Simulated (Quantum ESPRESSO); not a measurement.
# The (111) face of fcc Ca (6-atom slab): surface electronic structure, part 3 of 3

Wanted: the bands by layer, the work function or ionisation potential, and valence spectra of the (111) face of fcc Ca (6-atom slab).

Quantum ESPRESSO 7.5; DFT, PBEsol, plane waves, ultrasoft GBRV pseudopotentials, scalar-relativistic.

So far, work function, upper face (eV): step 4 (planar potential and vacuum level) 2.87.

## Step 5: Bands by layer

The bands are solved at chosen points on the fixed potential, and their plane-wave coefficients give each state's share by layer.

Contents of bands.in:

```
&control
  calculation = 'bands'
  prefix = 'pes'
  outdir = './tmp'
  pseudo_dir = './pp'
  verbosity = 'high'
/
&system
  ibrav = 0
  nat = 6
  ntyp = 1
  ecutwfc = 40.0
  ecutrho = 200.0
  occupations = 'smearing'
  nbnd = 44
  smearing = 'fd'
  degauss = 0.00367
/
&electrons
  conv_thr = 3.6e-08
  mixing_beta = 0.3
  electron_maxstep = 120
  mixing_mode = 'local-TF'
  diago_full_acc = .true.
/
ATOMIC_SPECIES
Ca 40.0780 ca_pbesol_v1.uspp.F.UPF
CELL_PARAMETERS angstrom
 3.951595350 0.000000000 0.000000000
 1.975797670 3.422180360 0.000000000
 0.000000000 0.000000000 32.132318540
ATOMIC_POSITIONS crystal
Ca 1.000000000 0.000000000 0.739652530
Ca 0.333333330 0.333333330 0.646405680
Ca 0.666666670 0.666666670 0.550205900
Ca 1.000000000 0.000000000 0.449794100
Ca 0.333333330 0.333333330 0.353594320
Ca 0.666666670 0.666666670 0.260347470
K_POINTS crystal
48
 -0.33333333 0.33333333 0.00000000 1
 -0.36666667 0.31666667 0.00000000 1
 -0.40000000 0.30000000 0.00000000 1
 -0.43333333 0.28333333 0.00000000 1
 -0.46666667 0.26666667 0.00000000 1
 0.50000000 0.25000000 0.00000000 1
 ! [... 40 more points ...]
 -0.36666667 0.26666667 0.00000000 1
 -0.35000000 0.30000000 0.00000000 1
```

Started as:

```sh
$ OMP_NUM_THREADS=1 mpirun -n 4 pw.x -nk 4 -in bands.in > bands.out
```

The log of the run:

```text
[banner, memory and clock lines left out]
Program PWSCF v.7.5 starts

          URL

     Atomic positions and unit cell read from directory:
     ./tmp/pes.save/

     Message from routine setup:
     using ibrav=0 with symmetry is DISCOURAGED, use correct ibrav instead

     G-vector sticks info

     bravais-lattice index     =            0
     lattice parameter (alat)  =       7.4674  a.u.
     unit-cell volume          =    2932.3380 (a.u.)^3
     number of atoms/cell      =            6
     number of atomic types    =            1
     number of electrons       =        60.00
     number of Kohn-Sham states=           44
     kinetic-energy cutoff     =      40.0000  Ry
     charge density cutoff     =     200.0000  Ry
     Exchange-correlation= SLA  PW   PSX  PSC
                           (   1   4  10   8   0   0   0)

     celldm(1)=   7.467433  celldm(2)=   0.000000  celldm(3)=   0.000000
     celldm(4)=   0.000000  celldm(5)=   0.000000  celldm(6)=   0.000000

     crystal axes: (cart. coord. in units of alat)
               a(1) = (   1.000000   0.000000   0.000000 )
               a(2) = (   0.500000   0.866025   0.000000 )
               a(3) = (   0.000000   0.000000   8.131480 )

     reciprocal axes: (cart. coord. in units 2 pi/alat)
               b(1) = (  1.000000 -0.577351  0.000000 )
               b(2) = (  0.000000  1.154701  0.000000 )
               b(3) = (  0.000000  0.000000  0.122979 )

     PseudoPot. # 1 for Ca read from file:
     ./pp/ca_pbesol_v1.uspp.F.UPF
     Pseudo is Ultrasoft + core correction, Zval = 10.0
     Generated by new atomic code, or converted to UPF format
     Using radial grid of  845 points,  6 beta functions with:
                l(1) =   0
                l(2) =   0
                l(3) =   1
                l(4) =   1
                l(5) =   2
                l(6) =   2
     Q(r) pseudized with  8 coefficients,  rinner =    1.500   1.500   1.500
                                                       1.500   1.500

     atomic species   valence    mass     pseudopotential
     Ca               10.00    40.07800     Ca( 1.00)

     12 Sym. Ops., with inversion, found ( 6 have fractional translation)

                                    s                        frac. trans.

      isym =  1     identity

 cryst.   s( 1) = (     1          0          0      )
                  (     0          1          0      )
                  (     0          0          1      )

 cart.    s( 1) = (  1.0000000 -0.0000000  0.0000000 )
                  (  0.0000000  1.0000000  0.0000000 )
                  (  0.0000000  0.0000000  1.0000000 )

      isym =  2     180 deg rotation - cart. axis [1,0,0]

 cryst.   s( 2) = (     1          0          0      )    f =(  0.3333333 )
                  (     1         -1          0      )       (  0.3333333 )
                  (     0          0         -1      )       (  0.0000000 )

 cart.    s( 2) = (  1.0000000  0.0000000  0.0000000 )    f =(  0.5000000 )
                  (  0.0000000 -1.0000000  0.0000000 )       (  0.2886750 )
                  (  0.0000000  0.0000000 -1.0000000 )       (  0.0000000 )

      isym =  3     120 deg rotation - cryst. axis [0,0,1]

 cryst.   s( 3) = (    -1          1          0      )
                  (    -1          0          0      )
                  (     0          0          1      )

 cart.    s( 3) = ( -0.5000000 -0.8660258  0.0000000 )
                  (  0.8660250 -0.5000000  0.0000000 )
                  (  0.0000000  0.0000000  1.0000000 )

      isym =  4     120 deg rotation - cryst. axis [0,0,-1]

 cryst.   s( 4) = (     0         -1          0      )
                  (     1         -1          0      )
                  (     0          0          1      )

 cart.    s( 4) = ( -0.5000000  0.8660258  0.0000000 )
[...]
isym =  5     180 deg rotation - cryst. axis [0,1,0]

 cryst.   s( 5) = (     0         -1          0      )    f =(  0.3333333 )
                  (    -1          0          0      )       (  0.3333333 )
                  (     0          0         -1      )       (  0.0000000 )

 cart.    s( 5) = ( -0.5000000 -0.8660258  0.0000000 )    f =(  0.5000000 )
                  ( -0.8660250  0.5000000  0.0000000 )       (  0.2886750 )
                  (  0.0000000  0.0000000 -1.0000000 )       (  0.0000000 )

      isym =  6     180 deg rotation - cryst. axis [1,1,0]

 cryst.   s( 6) = (    -1          1          0      )    f =(  0.3333333 )
                  (     0          1          0      )       (  0.3333333 )
                  (     0          0         -1      )       (  0.0000000 )

 cart.    s( 6) = ( -0.5000000  0.8660258  0.0000000 )    f =(  0.5000000 )
[...]
isym =  7     inversion

 cryst.   s( 7) = (    -1          0          0      )    f =(  0.3333333 )
[...]
cart.    s( 7) = ( -1.0000000  0.0000000  0.0000000 )    f =(  0.5000000 )
[...]
isym =  8     inv. 180 deg rotation - cart. axis [1,0,0]

 cryst.   s( 8) = (    -1          0          0      )
[...]
cart.    s( 8) = ( -1.0000000 -0.0000000  0.0000000 )
[...]
isym =  9     inv. 120 deg rotation - cryst. axis [0,0,1]

 cryst.   s( 9) = (     1         -1          0      )    f =(  0.3333333 )
[...]
Band Structure Calculation
     Davidson diagonalization with overlap

     Computing kpt #:     1  of    12 on this pool

     Computing kpt #:     2  of    12 on this pool
     c_bands:  1 eigenvalues not converged

     Computing kpt #:     3  of    12 on this pool
     c_bands:  1 eigenvalues not converged

     Computing kpt #:     4  of    12 on this pool
     c_bands:  1 eigenvalues not converged

     Computing kpt #:     5  of    12 on this pool
     c_bands:  1 eigenvalues not converged

     Computing kpt #:     6  of    12 on this pool
     c_bands:  1 eigenvalues not converged

     Computing kpt #:     7  of    12 on this pool
     c_bands:  1 eigenvalues not converged

     Computing kpt #:     8  of    12 on this pool
     c_bands:  1 eigenvalues not converged

     Computing kpt #:     9  of    12 on this pool
     c_bands:  1 eigenvalues not converged

     Computing kpt #:    10  of    12 on this pool

     Computing kpt #:    11  of    12 on this pool
     c_bands:  1 eigenvalues not converged

     Computing kpt #:    12  of    12 on this pool
     c_bands:  1 eigenvalues not converged

     ethr =  6.00E-11,  avg # of iterations = 96.4

     End of band structure calculation

          k =-0.3333 0.5774 0.0000 ( 12456 PWs)   bands (ev):

   -40.4710 -40.4710 -40.1069 -40.1069 -39.9914 -39.9914 -21.5907 -21.5907
   -21.5232 -21.5232 -21.5213 -21.5213 -21.2037 -21.2037 -21.2014 -21.1839
   -21.1691 -21.1691 -21.0741 -21.0741 -21.0709 -21.0709 -21.0675 -21.0667
     1.5226   1.5415   1.5415   1.6238   1.6465   1.6465   1.9018   1.9753
     1.9753   2.2833   2.2833   2.3367   2.6077   2.7163   2.7163   2.8829
     2.8829   3.0923   3.1336   4.4964

          k =-0.3667 0.5774 0.0000 ( 12472 PWs)   bands (ev):

   -40.4710 -40.4710 -40.1071 -40.1067 -39.9914 -39.9914 -21.5907 -21.5907
   -21.5268 -21.5268 -21.5172 -21.5172 -21.2067 -21.2044 -21.1985 -21.1828
   -21.1700 -21.1677 -21.0771 -21.0762 -21.0683 -21.0674 -21.0673 -21.0666
     1.3152   1.4249   1.6382   1.6385   1.6748   1.7447   1.7800   2.0151
     2.0461   2.1728   2.3837   2.3878   2.5307   2.7503   2.7549   2.8506
     2.8768   3.1258   3.1625   4.4898

          k =-0.4000 0.5774 0.0000 ( 12470 PWs)   bands (ev):

[...]
2.9105   3.2029   3.2310   4.4713

          k =-0.4333 0.5774 0.0000 ( 12466 PWs)   bands (ev):

[...]
2.9796   3.2975   3.3173   4.4424

          k =-0.4667 0.5774 0.0000 ( 12470 PWs)   bands (ev):

[...]
3.0893   3.3998   3.4119   4.4064

          k = 0.5000 0.0000 0.0000 ( 12472 PWs)   bands (ev):

[...]
3.2209   3.5054   3.5109   4.3612

          k = 0.4667-0.0000 0.0000 ( 12493 PWs)   bands (ev):

[...]
3.3553   3.6111   3.6111   4.2990

          k = 0.4333 0.0000 0.0000 ( 12505 PWs)   bands (ev):

[...]
3.4871   3.7096   3.7137   4.2281

          k = 0.4000 0.0000 0.0000 ( 12515 PWs)   bands (ev):

[...]
3.6113   3.8015   3.8092   4.1592

          k = 0.3667-0.0000 0.0000 ( 12553 PWs)   bands (ev):

[...]
3.7205   3.8784   3.8901   4.1188

          k = 0.3333 0.0000 0.0000 ( 12545 PWs)   bands (ev):

[...]
k = 0.3000 0.0000 0.0000 ( 12577 PWs)   bands (ev):

[...]
k = 0.2667-0.0000 0.0000 ( 12597 PWs)   bands (ev):

[...]
k = 0.2333 0.0000 0.0000 ( 12613 PWs)   bands (ev):

[...]
k = 0.2000 0.0000 0.0000 ( 12607 PWs)   bands (ev):

[...]
k = 0.1667-0.0000 0.0000 ( 12599 PWs)   bands (ev):

[...]
k = 0.1333 0.0000 0.0000 ( 12611 PWs)   bands (ev):

[...]
k = 0.1000 0.0000 0.0000 ( 12573 PWs)   bands (ev):

[...]
k = 0.0667-0.0000 0.0000 ( 12533 PWs)   bands (ev):

[...]
k = 0.0333 0.0000 0.0000 ( 12547 PWs)   bands (ev):

[...]
k = 0.0000 0.0000 0.0000 ( 12525 PWs)   bands (ev):

[...]
k = 0.0278-0.0160 0.0000 ( 12545 PWs)   bands (ev):

[...]
k = 0.0556-0.0321 0.0000 ( 12543 PWs)   bands (ev):

[...]
k = 0.0833-0.0481 0.0000 ( 12559 PWs)   bands (ev):

[...]
k = 0.1111-0.0642 0.0000 ( 12585 PWs)   bands (ev):

[...]
k = 0.1389-0.0802 0.0000 ( 12609 PWs)   bands (ev):

[...]
k = 0.3889-0.2245 0.0000 ( 12539 PWs)   bands (ev):

[...]
k = 0.4167-0.2406 0.0000 ( 12513 PWs)   bands (ev):

[...]
k = 0.4444-0.2566 0.0000 ( 12491 PWs)   bands (ev):

[...]
k = 0.4722-0.2726 0.0000 ( 12467 PWs)   bands (ev):

[...]
k = 0.5000-0.2887 0.0000 ( 12466 PWs)   bands (ev):

[...]
k =-0.4833 0.3175 0.0000 ( 12452 PWs)   bands (ev):

[...]
k =-0.4667 0.3464 0.0000 ( 12486 PWs)   bands (ev):

[...]
k =-0.4500 0.3753 0.0000 ( 12460 PWs)   bands (ev):

[...]
k =-0.4333 0.4041 0.0000 ( 12466 PWs)   bands (ev):

[...]
k =-0.4167 0.4330 0.0000 ( 12452 PWs)   bands (ev):

[...]
3.3547   3.4561   3.5092   4.2824

          k =-0.4000 0.4619 0.0000 ( 12472 PWs)   bands (ev):

[...]
3.2373   3.3524   3.4010   4.3476

          k =-0.3833 0.4907 0.0000 ( 12468 PWs)   bands (ev):

[...]
3.1143   3.2610   3.3030   4.4091

          k =-0.3667 0.5196 0.0000 ( 12496 PWs)   bands (ev):

[...]
2.9863   3.1836   3.2217   4.4583

          k =-0.3500 0.5485 0.0000 ( 12478 PWs)   bands (ev):

   -40.4710 -40.4710 -40.1071 -40.1068 -39.9914 -39.9914 -21.5907 -21.5907
   -21.5271 -21.5271 -21.5169 -21.5169 -21.2068 -21.2050 -21.1979 -21.1830
   -21.1696 -21.1679 -21.0774 -21.0765 -21.0680 -21.0676 -21.0669 -21.0667
     1.4198   1.4474   1.5175   1.5668   1.7154   1.7372   1.8438   1.9284
     2.1079   2.2127   2.2665   2.4655   2.5590   2.6631   2.8022   2.8542
     2.8855   3.1216   3.1603   4.4878

     XML data file, pseudopotentials, collected wavefunctions

                                        0.00s GPU  (    1478 calls)
```

The job ended after 95 s (4 MPI ranks of Intel Xeon 6975P-C (Granite Rapids), shared host).

A(k,E), total over k along the path and E. Zero: Fermi level.

Ten even steps from '0' (0.0 eV⁻¹) to '9' (14.9 eV⁻¹), each cell a mean:
```
000013444689998654444444310000
012332235542223553211111233210
543323553211111235532222222345
556566432111111112465544455665
556642111111111111123333334455
753111100111111100011322223457
121111010000000001111134445431
002110110110001100101123321000
000211101100000010011210000000
000011110011111001111100000000
000001111110001111120000000000
000000111100000111100000000000
000000002111111121000000000000
000000000112221100000000000000
000000000000000000000000000000
000000000000000000000000000000
000000000000000000000000000000
000000000000000000000000000000
000000000000000000000000000000
000000000000000000000000000000
000000000000000000000000000000
000000000000000000000000000000
```
Columns: k along the path (Å⁻¹) from 0 to 2.51; rows upwards: E (eV) from -7.7 to 2.34.

A(k,E), top over k along the path and E. Zero: Fermi level.

Values in eV⁻¹, 12 rows by 16 columns, each cell a mean:
```
0.19 0.68 1.02 1.11 1.41 2.15 2.26 2.22 1.91 1.22 0.97 0.73 0.69 0.79 0.55 0.18
1.94 1.23 1.02 1.38 1.09 0.57 0.47 0.51 0.79 1.34 1.21 0.87 0.82 0.96 1.52 1.98
1.40 1.50 1.22 0.62 0.64 0.78 0.82 0.80 0.70 0.60 0.84 1.31 1.34 1.23 1.10 1.32
0.67 0.50 0.36 0.34 0.21 0.10 0.09 0.09 0.15 0.26 0.37 0.53 0.90 1.00 0.96 0.73
0.04 0.29 0.45 0.33 0.27 0.28 0.20 0.24 0.28 0.30 0.38 0.48 0.27 0.15 0.06 0.04
0.01 0.02 0.24 0.45 0.36 0.33 0.33 0.34 0.31 0.42 0.42 0.11 0.02 0.02 0.02 0.01
0.01 0.01 0.02 0.18 0.43 0.39 0.40 0.38 0.45 0.32 0.06 0.01 0.01 0.01 0.01 0.01
0.01 0.01 0.01 0.01 0.06 0.23 0.31 0.28 0.13 0.02 0.01 0.01 0.01 0.01 0.01 0.00
0.00 0.00 0.00 0.01 0.01 0.01 0.02 0.01 0.01 0.01 0.00 0.00 0.00 0.00 0.00 0.00
0.00 0.00 0.00 0.00 0.00 0.01 0.01 0.01 0.01 0.00 0.00 0.00 0.00 0.00 0.00 0.00
0.00 0.00 0.00 0.00 0.00 0.00 0.00 0.00 0.00 0.00 0.00 0.00 0.00 0.00 0.00 0.00
0.00 0.00 0.00 0.00 0.00 0.00 0.00 0.00 0.00 0.00 0.00 0.00 0.00 0.00 0.00 0.00
```
Columns: k along the path (Å⁻¹) from 0 to 2.51; rows upwards: E (eV) from -7.7 to 2.34.

A(k,E), middle over k along the path and E. Zero: Fermi level.

Values in eV⁻¹, 12 rows by 16 columns, each cell a mean:
```
0.06 0.14 0.51 0.64 0.88 0.92 0.82 0.86 0.91 0.62 0.59 0.62 0.59 0.53 0.25 0.07
1.13 1.21 1.08 1.06 0.62 0.36 0.29 0.32 0.45 0.90 0.98 0.87 0.80 0.82 1.02 1.16
1.56 1.28 0.61 0.34 0.30 0.30 0.30 0.30 0.30 0.31 0.51 0.87 0.94 0.97 1.10 1.50
0.65 0.46 0.32 0.24 0.15 0.07 0.05 0.05 0.11 0.18 0.30 0.45 0.88 1.01 1.01 0.67
0.04 0.32 0.37 0.20 0.24 0.26 0.20 0.23 0.26 0.23 0.23 0.47 0.34 0.19 0.06 0.03
0.01 0.03 0.25 0.38 0.20 0.16 0.21 0.19 0.13 0.30 0.38 0.13 0.02 0.02 0.01 0.01
0.01 0.01 0.02 0.20 0.37 0.31 0.31 0.31 0.36 0.31 0.09 0.01 0.01 0.01 0.01 0.01
0.00 0.00 0.01 0.01 0.09 0.25 0.27 0.26 0.18 0.03 0.01 0.01 0.00 0.00 0.00 0.00
0.00 0.00 0.00 0.00 0.01 0.01 0.02 0.01 0.01 0.01 0.00 0.00 0.00 0.00 0.00 0.00
0.00 0.00 0.00 0.00 0.00 0.00 0.00 0.00 0.00 0.00 0.00 0.00 0.00 0.00 0.00 0.00
0.00 0.00 0.00 0.00 0.00 0.00 0.00 0.00 0.00 0.00 0.00 0.00 0.00 0.00 0.00 0.00
0.00 0.00 0.00 0.00 0.00 0.00 0.00 0.00 0.00 0.00 0.00 0.00 0.00 0.00 0.00 0.00
```
Columns: k along the path (Å⁻¹) from 0 to 2.51; rows upwards: E (eV) from -7.7 to 2.34.

Peaks of A(k,E) at the labelled points: for each region the eleven nearest the zero at most, each over 6 % of that point's highest, and the highest may be left out; weight and spread sum the levels within three half widths or 0.3 eV, so near peaks share levels. Peaks of the spectral function, the first 40 of 82 rows:

| point | weight on | E (eV) | A (1/eV) | weight near the peak | rms spread of levels (eV) |
| --- | --- | --- | --- | --- | --- |
| K | total | -0.22 | 17.68 | 6 | 0.053 |
| K | total | -0.18 | 17.76 | 7 | 0.12 |
| K | total | 0.18 | 12.26 | 3 | 0.035 |
| K | total | 0.52 | 12.52 | 3 | 0.025 |
| K | total | 0.92 | 11.77 | 5 | 0.107 |
| K | total | 1.1 | 11.01 | 7 | 0.183 |
| K | total | 1.32 | 9.002 | 4 | 0.116 |
| K | top | -0.16 | 2.845 | 1.115 | 0.13 |
| K | top | 0.16 | 1.832 | 0.712 | 0.144 |
| K | top | 0.52 | 1.796 | 0.419 | 0.027 |
| K | top | 0.94 | 2.134 | 1.079 | 0.104 |
| K | top | 1.1 | 3.195 | 1.887 | 0.174 |
| K | top | 1.32 | 3.393 | 1.438 | 0.115 |
| K | middle | -0.24 | 2.492 | 0.687 | 0.046 |
| K | middle | 0.16 | 3.38 | 1.075 | 0.099 |
| K | middle | 0.52 | 1.142 | 0.211 | 0.027 |
| K | middle | 0.92 | 2.931 | 1.038 | 0.089 |
| Γ | total | -3.26 | 4.212 | 1 | 0 |
| Γ | total | -2.68 | 4.128 | 1 | 0 |
| Γ | total | -1.94 | 4.134 | 1 | 0 |
| Γ | total | -1.28 | 4.084 | 1 | 0 |
| Γ | total | 0 | 4.443 | 2 | 0.142 |
| Γ | total | 0.28 | 4.603 | 2 | 0.142 |
| Γ | total | 0.62 | 4.442 | 1 | 0 |
| Γ | total | 1.12 | 4.436 | 1 | 0 |
| Γ | total | 1.58 | 4.878 | 1 | 0 |
| Γ | total | 2.08 | 22 | 9 | 0.087 |
| Γ | total | 2.24 | 19.53 | 9 | 0.087 |
| Γ | top | -3.74 | 0.85 | 0.275 | 0.103 |
| Γ | top | -3.26 | 1.013 | 0.244 | 0 |
| Γ | top | -2.68 | 0.949 | 0.231 | 0 |
| Γ | top | -1.94 | 0.793 | 0.192 | 0 |
| Γ | top | -1.28 | 0.544 | 0.13 | 0 |
| Γ | top | 0 | 1.09 | 0.589 | 0.139 |
| Γ | top | 0.28 | 1.54 | 0.589 | 0.139 |
| Γ | top | 0.62 | 1.128 | 0.251 | 0 |
| Γ | top | 1.12 | 0.955 | 0.212 | 0 |
| Γ | top | 1.58 | 0.971 | 0.184 | 0 |
| Γ | top | 2.06 | 7.05 | 2.099 | 0.068 |
| Γ | middle | -3.96 | 0.907 | 0.237 | 0.053 |

States with weight above 0.08 nearest the zero at K of the zone, within the window kept, -4.0 to 2.3 eV (levels that the program groups as degenerate share a row):

```
E (eV)  weight, total  weight, top  weight, middle
 -0.26           1.00         0.15            0.24
 -0.24           2.00         0.23            0.30
 -0.16           1.00         0.27            0.03
 -0.14           2.00         0.25            0.12
  0.12           1.00         0.21            0.40
  0.19           2.00         0.24            0.56
  0.50           2.00         0.23            0.10
  0.55           1.00         0.18            0.11
  0.82           1.00         0.14            0.28
  0.93           2.00         0.31            0.58
```

States with weight above 0.08 nearest the zero at Γ of the zone, within the window kept, -4.0 to 2.3 eV (levels that the program groups as degenerate share a row):

```
E (eV)  weight, total  weight, top  weight, middle
 -1.95           1.00         0.19            0.17
 -1.29           1.00         0.13            0.15
  0.00           1.00         0.24            0.14
  0.28           1.00         0.35            0.05
  0.63           1.00         0.25            0.12
  1.13           1.00         0.21            0.15
  1.57           1.00         0.18            0.17
  2.06           2.00         0.76            0.07
  2.06           2.00         0.84            0.03
  2.10           1.00         0.14            0.08
```

States with weight above 0.08 nearest the zero at M of the zone, within the window kept, -4.0 to 2.3 eV (levels that the program groups as degenerate share a row):

```
E (eV)  weight, total  weight, top  weight, middle
 -0.73           1.00         0.22            0.12
 -0.62           1.00         0.27            0.06
 -0.52           1.00         0.12            0.28
 -0.13           1.00         0.11            0.26
  0.08           1.00         0.23            0.08
  0.33           1.00         0.22            0.15
  0.50           1.00         0.13            0.10
  0.56           1.00         0.02            0.38
  0.67           1.00         0.44            0.01
  0.67           1.00         0.46            0.00
```

## Step 6: Outcome

```
work function          : 2.87 eV
states held at the top : 0.67 eV at M (44 % on each face); 0.67 eV at M (46 % on each face); 1.31 eV at K (42 % on each face); 1.35 eV at K (39 % on each face)
```

**Reading.** The Fermi level of the (111) face of fcc Ca (6-atom slab) lies 2.87 eV below the vacuum. 6 levels of weight over 0.3 between −3.0 and 2.3 eV at the labelled points keep to the outer layers (over 36 % in the top region, under 6 % in the middle), as surface states do (in so thin a slab a quantum-well level with a node in the middle can look the same); of these the nearest to the zero is at 0.67 eV (M), an empty state that only inverse or two-photon photoemission would see. Small or evenly spaced maxima in the DOS and spectra can be ripples of the k-mesh or the slab's few quantum-well levels.

[Logs are printed without paths, hosts, clocks, repeated set-up lines and the standing remarks that a program may print on its own settings, such as how far it seeks lower states.]

[Hosts, paths, dates, database ids (printed as entryN), source tags and the programs' standing remarks are cut or masked in the printed files.]

[Maps of the electrostatic potential energy from the unnamed code leave out the sawtooth potential of an applied field or a dipole correction, so their vacuum need not be flat; work functions include it.]
